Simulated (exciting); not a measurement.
Two BSE runs for the Sr L₃ edge of SrHfO3, space group P4mm. Run A: exciting, all-electron LAPW+lo, LDA, exchange and screened direct term (singlet BSE), 3×3×3 shifted k points, 36 conduction bands, |G+q| up to 3 bohr⁻¹ (2 in the exchange term), full RPA screening with nempty = 61, Lorentzian half width 0.69 eV. Run B has a fault in its input.

Energy from the Kohn–Sham onset, core level to the lowest empty state found on the meshes used; one zero for both, scaled to A's maximum:

```tsv
E (eV)	A	B
-8.0	0.01	0.00
-7.5	0.01	0.00
-7.0	0.02	0.00
-6.5	0.02	0.00
-6.0	0.03	0.00
-5.5	0.03	0.00
-5.0	0.04	0.00
-4.5	0.05	0.00
-4.0	0.07	0.00
-3.5	0.11	0.00
-3.0	0.18	0.00
-2.5	0.32	0.00
-2.0	0.63	0.00
-1.5	0.99	0.00
-1.0	0.75	0.00
-0.5	0.42	0.01
0.0	0.27	0.01
0.5	0.19	0.01
1.0	0.15	0.01
1.5	0.12	0.02
2.0	0.11	0.01
2.5	0.10	0.01
3.0	0.09	0.00
3.5	0.08	0.00
4.0	0.07	0.00
4.5	0.06	0.00
5.0	0.05	0.00
5.5	0.04	0.00
6.0	0.04	0.00
6.5	0.04	0.00
7.0	0.04	0.00
7.5	0.05	0.00
8.0	0.05	0.00
8.5	0.05	0.00
9.0	0.06	0.00
9.5	0.07	0.00
10.0	0.08	0.00
10.5	0.09	0.00
11.0	0.10	0.00
11.5	0.11	0.00
12.0	0.10	0.00
12.5	0.09	0.00
13.0	0.08	0.00
13.5	0.07	0.00
14.0	0.07	0.00
14.5	0.08	0.00
15.0	0.08	0.00
15.5	0.10	0.00
16.0	0.12	0.00
16.5	0.13	0.00
17.0	0.13	0.00
17.5	0.12	0.00
18.0	0.10	0.00
18.5	0.10	0.00
19.0	0.09	0.00
19.5	0.07	0.00
20.0	0.06	0.00
20.5	0.06	0.00
21.0	0.07	0.00
21.5	0.07	0.00
22.0	0.07	0.00
22.5	0.07	0.00
23.0	0.07	0.00
```

Q: What most likely went wrong in run B?

Far too few conduction bands in the BSE (conduction bands from 36 to 1). Against run A the r.m.s. difference is 99 %. The highest maximum lies at 1.5 eV (0.02), against -1.5 eV (1.00). The first bright state moves from -1.62 to -0.40 eV. Transitions to the missing bands are absent and can't mix into the lines that are left. Other settings could leave a like mark; this is the change that was made.

Wall times in the study that this comes from, which may hold more runs than are used here (exciting, LDA, LAPW, SrHfO3, 5 atoms), on shared hosts:

| run | k-mesh | empty bands | hardware | runs | wall time |
| --- | --- | --- | --- | --- | --- |
| SCF | 4×4×4 | – | 4 MPI ranks of Intel Xeon at 2.70GHz | 3 | 2 to 2.2 min each |
| core-level BSE | 3×3×3 | 36 | 4 MPI ranks of Intel Xeon at 2.70GHz | 2 | 14 to 15 min each |
| independent-particle core spectrum, from stored matrix elements | 3×3×3 | 36 | 4 threads of Intel Xeon at 2.70GHz | 1 | 4.5 s |
| core-level BSE without the direct term, from stored matrix elements | 3×3×3 | 36 | 4 threads of Intel Xeon at 2.70GHz | 1 | 82 s |
| core-level BSE, from stored matrix elements (altered settings) | 3×3×3 | 1 | 4 MPI ranks of Intel Xeon at 2.70GHz | 1 | 1.9 min |

Each time is that of one step. Some steps read the files of earlier runs, which need not all be listed here.

[Banner, clock and machine lines of the logs are left out without a mark of their own.]

[Logs are printed without paths, hosts, clocks, repeated set-up lines and the standing remarks that a program may print on its own settings, such as how far it seeks lower states.]

[Hosts, paths, dates, database ids (printed as entryN), source tags and the programs' standing remarks are cut or masked in the printed files.]
